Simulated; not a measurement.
Records of electronic-structure calculations.

### Polarisability and absorbance of two-dimensional TiS2

The cell holds 3 atoms: 1 Ti and 2 S. Cell: a = 3.413 Å, b = 3.413 Å, c = 17.840 Å, α = 90.0°, β = 90.0°, γ = 120.0°. It derives from TiS2. One layer cut from layered TiS2. Vacuum lies along c.

```
Ti S
1.0
     3.41262    0.00000    0.00000
    -1.70631    2.95542    0.00000
     0.00000    0.00000   17.84000
Ti S
1 2
Cartesian
  0.0000 0.0000 8.9200
  0.0000 1.9703 7.4994
  1.7063 0.9851 10.3406
```

```
method                       : DFT, PBE, plane-wave PAW, default files, scalar-relativistic, independent-particle optical response without local fields (and 2 further levels or steps)
program                      : unnamed code
settings of one run          : response mesh 21×21×1, line width 0.1 eV, carrier damping 0.03 eV, cutoff 420 eV, Fermi-Dirac occupations, smearing width 0.1 eV, geometry relaxed
cost                         : 3 runs, 11 s in all on 4 threads of AMD EPYC 9R45, shared host (the runs of this entry)
notes                        : Values taken over the cell’s volume include its vacuum. The program’s warnings: optics band completion and optics on partly filled bands. The gap is so small that the smearing puts carriers across it; at a true gap they would be absent, and excitons are missing too. The Fermi-Dirac width of 0.1 eV acts as an electron temperature of 1200 K in the carriers’ term. The carriers’ damping of 0.03 eV is typed, not computed; it shapes the response at the lowest energies. The run has no spin polarisation; magnetic order or correlation, untested here, could change the spectrum.
gap on the path              : 0.0595 eV
least direct gap on the path : 0.435 eV
strongest absorbance peak    : 1.60 eV
peak absorbance              : 18.3 %
```

At this level (PBE, independent particles) the TiS2 sheet is metallic or nearly so and absorbs 4.0 % of green light at normal incidence. In the base run the highest peak of the absorbance, the carriers’ rise at the lowest energies apart, is 18.3 % of normally incident light, at 1.60 eV (E ∥ x, up to 10 eV).

[Logs are printed without paths, hosts, clocks, repeated set-up lines and the standing remarks that a program may print on its own settings, such as how far it seeks lower states.]

[Hosts, paths, dates, database ids (printed as entryN), source tags and the programs' standing remarks are cut or masked in the printed files.]
